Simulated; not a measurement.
## The interstitial Na_i (void) in Al2O3 (R-3c) at charge +1

How does the lattice of Al2O3 (R-3c) respond to Na_i (void) at charge +1, and which states lie at the filling edge? The model is a cell of 80 host atoms with 1 Na put in.

Main program and level: unnamed code; plane-wave PAW DFT, PBEsol; relaxation and single points of a defect supercell at fixed charge in a uniform background.

## Step 1: Set-up

The cell holds 81 atoms: 32 Al, 48 O and 1 Na. Its edges and angles: a = 10.278 Å, b = 10.278 Å, c = 10.278 Å, α = 55.3°, β = 55.3°, γ = 55.3°. It derives from Al2O3 (space group R-3c). Nearest the centre at fractional (0.495, 0.496, 0.009): Na81 at 0.00 Å, Al63 at 1.93 Å, Al12 at 1.93 Å, O47 at 1.93 Å, O10 at 1.93 Å, O59 at 1.98 Å, O28 at 1.98 Å, O75 at 2.04 Å. The cell carries charge +1.

Structure file:

```xyz
81
Lattice="4.7733 2.7559 8.6752 -4.7733 2.7559 8.6752 0.0000 -5.5117 8.6752" Properties=species:S:1:pos:R:3 pbc="T T T"
Al    0.0000    0.0000    8.4317
Al    0.0000    0.0000   11.0876
Al    0.0000    0.0000    1.9253
Al    0.0000    0.0000    4.5811
O     0.9268   -1.3779    5.4220
O     1.6567    0.1137    7.5908
O    -1.6567   -0.1137    5.4220
O     0.7299    1.4916    5.4220
O    -0.7299   -1.4916    7.5908
O    -0.9268    1.3779    7.5908
Al    0.0000   -2.7559   12.7694
Al    0.0000   -2.7559   15.4252
Al    0.0000   -2.7559    6.2629
Al    0.0000   -2.7559    8.9188
O     0.9268   -4.1338    9.7597
O     1.6567   -2.6422   11.9285
O    -1.6567   -2.8696    9.7597
O     0.7299   -1.2642    9.7597
O    -0.7299   -4.2475   11.9285
O    -0.9268   -1.3779   11.9285
Al   -2.3867    1.3779   12.7694
Al   -2.3867    1.3779   15.4252
Al   -2.3867    1.3779    6.2629
Al   -2.3867    1.3779    8.9188
O    -1.4598    0.0000    9.7597
O    -0.7299    1.4916   11.9285
O    -4.0434    1.2642    9.7597
O    -1.6567    2.8696    9.7597
O    -3.1166   -0.1137   11.9285
O    -3.3135    2.7559   11.9285
Al   -2.3867   -1.3779   17.1070
Al   -2.3867   -1.3779   19.7628
Al   -2.3867   -1.3779   10.6005
Al   -2.3867   -1.3779   13.2564
O    -1.4598   -2.7559   14.0973
O    -0.7299   -1.2642   16.2661
O    -4.0434   -1.4916   14.0973
O    -1.6567    0.1137   14.0973
O    -3.1166   -2.8696   16.2661
O    -3.3135    0.0000   16.2661
Al    2.3867    1.3779   12.7694
Al    2.3867    1.3779   15.4252
Al    2.3867    1.3779    6.2629
Al    2.3867    1.3779    8.9188
O     3.3135    0.0000    9.7597
O     4.0434    1.4916   11.9285
O     0.7299    1.2642    9.7597
O     3.1166    2.8696    9.7597
O     1.6567   -0.1137   11.9285
O     1.4598    2.7559   11.9285
Al    2.3867   -1.3779   17.1070
Al    2.3867   -1.3779   19.7628
Al    2.3867   -1.3779   10.6005
Al    2.3867   -1.3779   13.2564
O     3.3135   -2.7559   14.0973
O     4.0434   -1.2642   16.2661
O     0.7299   -1.4916   14.0973
O     3.1166    0.1137   14.0973
O     1.6567   -2.8696   16.2661
O     1.4598    0.0000   16.2661
Al    0.0000    2.7559   17.1070
Al    0.0000    2.7559   19.7628
Al    0.0000    2.7559   10.6005
Al    0.0000    2.7559   13.2564
O     0.9268    1.3779   14.0973
O     1.6567    2.8696   16.2661
O    -1.6567    2.6422   14.0973
O     0.7299    4.2475   14.0973
O    -0.7299    1.2642   16.2661
O    -0.9268    4.1338   16.2661
Al    0.0000    0.0000   21.4446
Al    0.0000    0.0000   24.1004
Al    0.0000    0.0000   14.9382
Al    0.0000    0.0000   17.5940
O     0.9268   -1.3779   18.4349
O     1.6567    0.1137   20.6037
O    -1.6567   -0.1137   18.4349
O     0.7299    1.4916   18.4349
O    -0.7299   -1.4916   20.6037
O    -0.9268    1.3779   20.6037
Na   -0.0052    2.6795    8.6753
```

The host's dielectric constants go in as inputs: (3.29, 3.29, 3.26) for the electrons alone, (9.66, 9.66, 11.75) with the ions, from a response run on this crystal (DFPT, PBEsol) at that run's own cell.

The cell's shortest repeat is 9.5 Å.

## Step 2: Geometry, PBEsol

Each atom starts 0.05 Å or so off its site in a random direction. Forces are taken at one point at (¼, ¼, ¼). The cell holds 1 electron fewer than the neutral one, with a uniform background that keeps it neutral on the whole.

The input, qp1.relax/input.yaml:

```yaml
crystal:
  lattice:
    - [2.38665266, 1.37793456, 4.33762254]
    - [-2.38665266, 1.37793456, 4.33762254]
    - [0.0, -2.75586912, 4.33762254]
  atoms:
    - { symbol: Al, position: [0.6479532, 0.6479532, 0.6479532] }
    - { symbol: Al, position: [0.8520468, 0.8520468, 0.8520468] }
    - { symbol: Al, position: [0.1479532, 0.1479532, 0.1479532] }
    - { symbol: Al, position: [0.3520468, 0.3520468, 0.3520468] }
    - { symbol: O, position: [0.44416831, 0.05583169, 0.75] }
    - { symbol: O, position: [0.94416831, 0.25, 0.55583169] }
    - { symbol: O, position: [0.05583169, 0.75, 0.44416831] }
    - { symbol: O, position: [0.75, 0.44416831, 0.05583169] }
    - { symbol: O, position: [0.25, 0.55583169, 0.94416831] }
    - { symbol: O, position: [0.55583169, 0.94416831, 0.25] }
  supercell: [2, 2, 2]
  defects:
    - { interstitial: { symbol: Na, position: [0.494839, 0.495925, 0.009237] } }
total_charge: 1
basis:
  ecutwfc: 420
  xc_grid: 2
hamiltonian:
  xc: pbesol
  pseudopotentials: { kind: paw, paw: { folder: soft_1 }, xc_functional: pbe }
kpoints:
  mp_grid: { grid: [1, 1, 1], shift: [0.25, 0.25, 0.25] }
scf:
  occupations: { method: fixed }
  max_iter: 100
output:
  forces: true
  charged_corrections: { epsilon: [3.29, 3.29, 3.26], static_epsilon: [9.66, 9.66, 11.75] }
relax:
  f_tol: 0.02
  max_steps: 80
  random_displacement: { amplitude: 0.05, seed: 773 }
checkpoint:
  write: "../qp1.relax.run"
  compress: false
  write_wavefunctions: true
  write_every: 100000
```

Started as:

```console
dft run input.yaml --threads 4 --pin off --max-ram 7536MiB --backend cpu --events-out ev --progress --plain --runs-dir out
```

Numbers of over 12 decimals in the logs are rounded to 6 here.

Log:

```text
[... repeated set-up lines and file paths are left out, and long positions are rounded to six places ...]
Engine: dft, aarch64-unknown-linux-gnu
Pseudopotentials: kind: paw
Pseudopotential: Al, paw, valence charge 3, recommended cutoff 420 eV (normal), soft_1/Al.paw
Pseudopotential: O, paw, valence charge 6, recommended cutoff 420 eV (normal), soft_1/O.paw
Pseudopotential: Na, paw, valence charge 9, recommended cutoff 420 eV (normal), soft_1/Na.paw
Functional definition: PBEsol
  exchange = pbesol_x
  correlation = pbesol_c
Crystal: 81 atoms, lattice volume = 684.717 Å³
Basis set: ecut = 420 eV, 13355 PW (Γ), exchange–correlation on 144×144×144 points (8 copies of the dense FFT grid, shifted against one another)
Bands: 277, of which v1, the nominal top of the filled ones, is band 196 counted from 1 (195 counted from 0)
Symmetry: 1 space group operations
k-points: 1
Non-local potential: Al, projectors of the file, l = 0: 2, l = 1: 2, l = 2: 1
Non-local potential: O, projectors of the file, l = 0: 2, l = 1: 2, l = 2: 1
Non-local potential: Na, projectors of the file, l = 0: 3, l = 1: 2, l = 2: 1
PAW form: soft (Blöchl's): semilocal exchange-correlation on the pseudo side does not see the compensation charge
PAW frozen core: Al, regenerated for the run's functional, and the local potential with it (the file was generated under x = pbe(κ = 0.804, μ = 0.219515), c = pbe(β = 0.066725))
PAW frozen core: O, regenerated for the run's functional, and the local potential with it (the file was generated under x = pbe(κ = 0.804, μ = 0.219515), c = pbe(β = 0.066725))
PAW frozen core: Na, regenerated for the run's functional, and the local potential with it (the file was generated under x = pbe(κ = 0.804, μ = 0.219515), c = pbe(β = 0.066725))
PAW one-centre angular grid: Al, 110 points (default); XC on 64 Gauss nodes
PAW one-centre angular grid: O, 110 points (default); XC on 64 Gauss nodes
PAW one-centre angular grid: Na, 110 points (default); XC on 64 Gauss nodes
Initial density: superposition of atomic densities (chi_scale 0.1, normalization cell, long waves kept (reshape's long-wave potential 0.38 eV rms))
Initial wavefunctions: pseudopotential atomic-orbital guess
Functional: x = pbesol(κ = 0.804, μ = 0.123457), c = pbesol(β = 0.046)
SCF iter   1: F=—  HF=-45341.372122 eV  |F-HF|=—  |Δ(HF+E_count)|=         —  Δρ=1.23e-1  dr2=1.02e2  ethr=3.10e-3  ⟨swp⟩=5.0  Hψ=852  notcnv=0  defer=79
preconditioner: auto → Resta (q_TF=auto, 2.486 Å⁻¹)  ε∞=3.3  [insulator: Δε(μ)=6.211 eV  Ē_g=18.293 eV  n_scr=174 (ndim 8)  ℏωp=27.8 eV  f_vac=0.000  ε∞_Penn≈3.3]
SCF iter   2: F=—  HF=-45312.787455 eV  |F-HF|=—  |Δ(HF+E_count)|=    2.86e1  Δρ=4.30e-2  dr2=8.89e0  ethr=3.10e-3  ⟨swp⟩=3.0  Hψ=491  notcnv=0  defer=79
SCF iter   3: F=—  HF=-45310.504973 eV  |F-HF|=—  |Δ(HF+E_count)|=    2.28e0  Δρ=2.03e-2  dr2=2.10e0  ethr=2.27e-3  ⟨swp⟩=3.0  Hψ=404  notcnv=0  defer=79
SCF iter   4: F=—  HF=-45310.029196 eV  |F-HF|=—  |Δ(HF+E_count)|=   4.76e-1  Δρ=2.38e-3  dr2=2.62e-2  ethr=5.35e-4  ⟨swp⟩=2.0  Hψ=402  notcnv=0  defer=79
SCF iter   5: F=—  HF=-45310.034702 eV  |F-HF|=—  |Δ(HF+E_count)|=   5.51e-3  Δρ=1.06e-3  dr2=4.97e-3  ethr=6.68e-6  ⟨swp⟩=3.0  Hψ=402  notcnv=0  defer=79
SCF iter   6: F=—  HF=-45310.035671 eV  |F-HF|=—  |Δ(HF+E_count)|=   9.69e-4  Δρ=4.31e-4  dr2=9.05e-4  ethr=1.27e-6  ⟨swp⟩=2.0  Hψ=469  notcnv=0  defer=79
SCF iter   7: F=—  HF=-45310.035641 eV  |F-HF|=—  |Δ(HF+E_count)|=   3.01e-5  Δρ=8.29e-5  dr2=5.40e-5  ethr=2.31e-7  ⟨swp⟩=2.0  Hψ=399  notcnv=0  defer=79
SCF iter   8: F=-45310.035669 eV  HF=-45310.035674 eV  |F-HF|=4.14e-6  |Δ(HF+E_count)|=   3.26e-5  Δρ=3.85e-5  dr2=7.87e-6  ethr=2.55e-9  ⟨swp⟩=4.0  Hψ=816  notcnv=0
SCF 1 converged in 8 iterations: F = -45310.035669 eV  dr2 = 7.87e-6
  greatest PAW one-centre occupation: 1.013 electrons in one spin orbital (limit 2), on the Na atom at site 80 (counted from 0), in its partial waves of l = 1
relax step   1: F+E_penalty+E_count = -45310.03566942 eV  Δ(F+E_penalty+E_count) = +0.000e0 eV  max|allowed force component| = 7.125e0 eV/Å  Δτ_max = 0.0000 Å  (8 SCF iters, dr2 threshold 1.00e-5 eV, accepted)
[... the SCF cycles and remarks between the steps are left out from here to the last step ...]
relax step   2: F+E_penalty+E_count = -45312.53209294 eV  Δ(F+E_penalty+E_count) = -2.496e0 eV  max|allowed force component| = 4.197e0 eV/Å  Δτ_max = 0.1051 Å  (5 SCF iters, dr2 threshold 1.00e-4 eV, accepted)
relax step   3: F+E_penalty+E_count = -45314.16793759 eV  Δ(F+E_penalty+E_count) = -1.636e0 eV  max|allowed force component| = 3.864e-1 eV/Å  Δτ_max = 0.1569 Å  (6 SCF iters, dr2 threshold 1.00e-4 eV, accepted)
relax step   4: F+E_penalty+E_count = -45314.20630818 eV  Δ(F+E_penalty+E_count) = -3.837e-2 eV  max|allowed force component| = 1.079e-1 eV/Å  Δτ_max = 0.0341 Å  (5 SCF iters, dr2 threshold 9.33e-6 eV, accepted)
relax step   5: F+E_penalty+E_count = -45314.20997800 eV  Δ(F+E_penalty+E_count) = -3.670e-3 eV  max|allowed force component| = 3.156e-3 eV/Å  Δτ_max = 0.0057 Å  (5 SCF iters, dr2 threshold 7.28e-7 eV, accepted)
iter 1 solved again at ethr=4.21e-11 eV; its pass at ethr=3.10e-3 eV (dr2=1.65e-7 eV) is discarded
SCF iter   1: F=—  HF=-45314.209979 eV  |F-HF|=—  |Δ(HF+E_count)|=         —  Δρ=4.89e-6  dr2=1.66e-7  ethr=4.21e-11  ⟨swp⟩=1.0  Hψ=629  notcnv=0  defer=77
SCF iter   2: F=-45314.209978 eV  HF=-45314.209978 eV  |F-HF|=8.05e-9  |Δ(HF+E_count)|=   1.10e-6  Δρ=2.56e-6  dr2=5.10e-8  ethr=2.55e-11  ⟨swp⟩=2.0  Hψ=821  notcnv=0
SCF 6 converged in 2 iterations: F = -45314.209978 eV  dr2 = 5.10e-8
relax step   6: F+E_penalty+E_count = -45314.20997804 eV  Δ(F+E_penalty+E_count) = -4.208e-8 eV  max|allowed force component| = 3.149e-3 eV/Å  Δτ_max = 0.0000 Å  (2 SCF iters, accepted)
NSCF: frozen V_eff on 1 k-points
the band table was solved once a step of the walk had ended and its energy, with any forces and stress, was formed, with the checks that follow a solve (1432 applications of the Hamiltonian). They found nothing against the state; [...]
SCF converged after 2 iterations
Free energy (F): -45314.209978 eV
Harris-Foulkes:  -45314.209978 eV  (|F-HF|=8.05e-9)
Internal energy: -45314.209978 eV  (E = F + TS)
E sigma→0 (E₀):  -45314.209978 eV
Fermi energy:    7.638800 eV
--- Per-component energies (eV) ---
  E_band       = 361.014860
  E_kinetic    = 9208.329237
  E_local      = -17112.585897  (includes V_loc(G=0)·N_el)
  E_nonlocal   = 3108.513701
  E_hartree    = 6468.572819
  E_xc         = -4712.946328
  E_vxc        = -5457.248517  (∫ρ·V_xc dr)
  E_paw        = -22462.863843  (= ΣΔE_a)
  E_vpaw       = -2323.176622  (= ΣTr[D̂ρ^β])
  E_aug_tail   = 0.038293  (compensation charges beyond the density's cutoff)
  E_ewald      = -19813.628924
  E_core_change = 2.360964  (= ΣΔE_core)
  E_smearing   = -0.000000  (= −TS)
  E_closure    = -0.000000  (closes the sum)
  E_deformation_potential = 18.893016  (in the stress; not in F)
  Σ components = -45314.209978   (vs F -45314.209978, Δ=0.00e0)
--- Forces (eV/Å), atoms counted from 1 ---
  atom   1  Al    -0.00017507    -0.00112812    -0.00074238
  atom   2  Al     0.00092104    -0.00147007     0.00048133
  [... 7 atoms left out ...]
  atom  10  O      0.00108581    -0.00014352    -0.00069200
  [... 1 atom left out ...]
  atom  12  Al    -0.00019718    -0.00028968     0.00059570
  [... 15 atoms left out ...]
  atom  28  O      0.00058784    -0.00052393    -0.00192375
  [... 7 atoms left out ...]
  atom  36  O      0.00071122     0.00007452     0.00051023
  [... 10 atoms left out ...]
  atom  47  O     -0.00027481    -0.00026867    -0.00029840
  [... 11 atoms left out ...]
  atom  59  O     -0.00028325    -0.00035234     0.00129079
  [... 3 atoms left out ...]
  atom  63  Al     0.00028148     0.00157891    -0.00000403
  [... 11 atoms left out ...]
  atom  75  O     -0.00170082     0.00022665    -0.00028355
  [... 5 atoms left out ...]
  atom  81  Na    -0.00018235     0.00143181    -0.00007813
  max |Σ_I F_I| component: 2.09e-5 eV/Å
--- Charged-cell corrections in eV (Makov–Payne, q = +1.000 e, ε = [9.660, 9.660, 11.750]) ---
  F (periodic)     = -45314.209978  (uncorrected; the corrections below are reported, never added to it)
  E_corr1          = +0.228800  (monopole, q²α_M/2ε̄L, of the cell on which ε is isotropic)
  F Makov-Payne    = -45313.981178  (F + E_corr1; no measured alignment; for a localised charge, not one spread in a band: unchecked)
  no potential alignment in this run, which stands beside a crystal: run the host's input off dft write-host-input, and read the two finished runs by dft place-levels (neither reads a slab, a wire or a sheet, whose cell leaves a vacuum)
--- Band table (eV) ---
  k-point 0: bands = ["-40.7562", "-13.4554", "-13.0819", "-13.0818", [... 269 left out ...] "20.7298", "20.8448", "20.8449", "20.8621"]
--- Relaxed structure (6 steps of the walk, 6 accepted, 0 SCFs on fresh bases) ---
  F+E_penalty+E_count = -45314.20997804 eV   max|allowed force component| = 3.149e-3 eV/Å
  atoms:
    - { symbol: Al, position: [0.319097, 0.321973, 0.328773] }
    - { symbol: Al, position: [0.427570, 0.424310, 0.426254] }
    [... 7 atoms left out ...]
    - { symbol: O, position: [0.275626, 0.464676, 0.125005] }
    [... 1 atom left out ...]
    - { symbol: Al, position: [0.414618, 0.414857, 0.915187] }
    [... 15 atoms left out ...]
    - { symbol: O, position: [0.374910, 0.723933, 0.035499] }
    [... 7 atoms left out ...]
    - { symbol: O, position: [0.464410, 0.624665, 0.776221] }
    [... 10 atoms left out ...]
    - { symbol: O, position: [0.534914, 0.375146, 0.224270] }
    [... 11 atoms left out ...]
    - { symbol: O, position: [0.624417, 0.275881, 0.964986] }
    [... 3 atoms left out ...]
    - { symbol: Al, position: [0.584703, 0.584943, 0.085311] }
    [... 11 atoms left out ...]
    - { symbol: O, position: [0.723694, 0.535132, 0.875493] }
    [... 5 atoms left out ...]
    - { symbol: Na, position: [0.499655, 0.499899, 0.000256] }
```

Wall time 52 s (4 threads of Arm Neoverse V1, shared host); peak memory 1.4 GiB.

The steps of the relaxation:

```
step  energy less that of the first step (eV)  largest force component (eV/Å)
   1                                   0.0000                          7.1247
   2                                  -2.4964                          4.1974
   3                                  -4.1323                          0.3864
   4                                  -4.1706                          0.1079
   5                                  -4.1743                          0.0032
   6                                  -4.1743                          0.0031
```

The atoms that moved most (Å, from the sites as typed, ahead of the random displacement, the mean shift of all atoms taken out):

```
atom      dx      dy      dz  length
Al12   0.000  -0.001  -0.288   0.288
Al63   0.000  -0.001   0.288   0.288
Al11   0.000  -0.001  -0.138   0.138
Al64   0.000  -0.001   0.138   0.138
 O28  -0.008  -0.035   0.083   0.090
 O36  -0.034  -0.011  -0.083   0.090
 O10   0.026  -0.025  -0.082   0.090
 O47   0.034   0.009   0.083   0.090
```

The largest force component ends at 0.0031 eV/Å, within the tolerance of 0.02 eV/Å. The energy fell by 4.17 eV, counted from the randomly displaced start.

Neighbours of Na81 at the end:

```
atom  distance (Å)
 O10         2.035
 O47         2.035
 O59         2.035
 O75         2.035
 O36         2.035
 O28         2.035
Al63         2.213
Al12         2.213
```

(Continued in part 2 of 2.)

[Logs are printed without paths, hosts, clocks, repeated set-up lines and the standing remarks that a program may print on its own settings, such as how far it seeks lower states.]

[Hosts, paths, dates, database ids (printed as entryN), source tags and the programs' standing remarks are cut or masked in the printed files.]

[A defect's name tells the site on which it was built; relaxed atoms can leave that site.]

[For some hosts the program warned that the k-mesh of the response run may be too coarse for force constants and the static dielectric constant; such warnings are not shown here.]
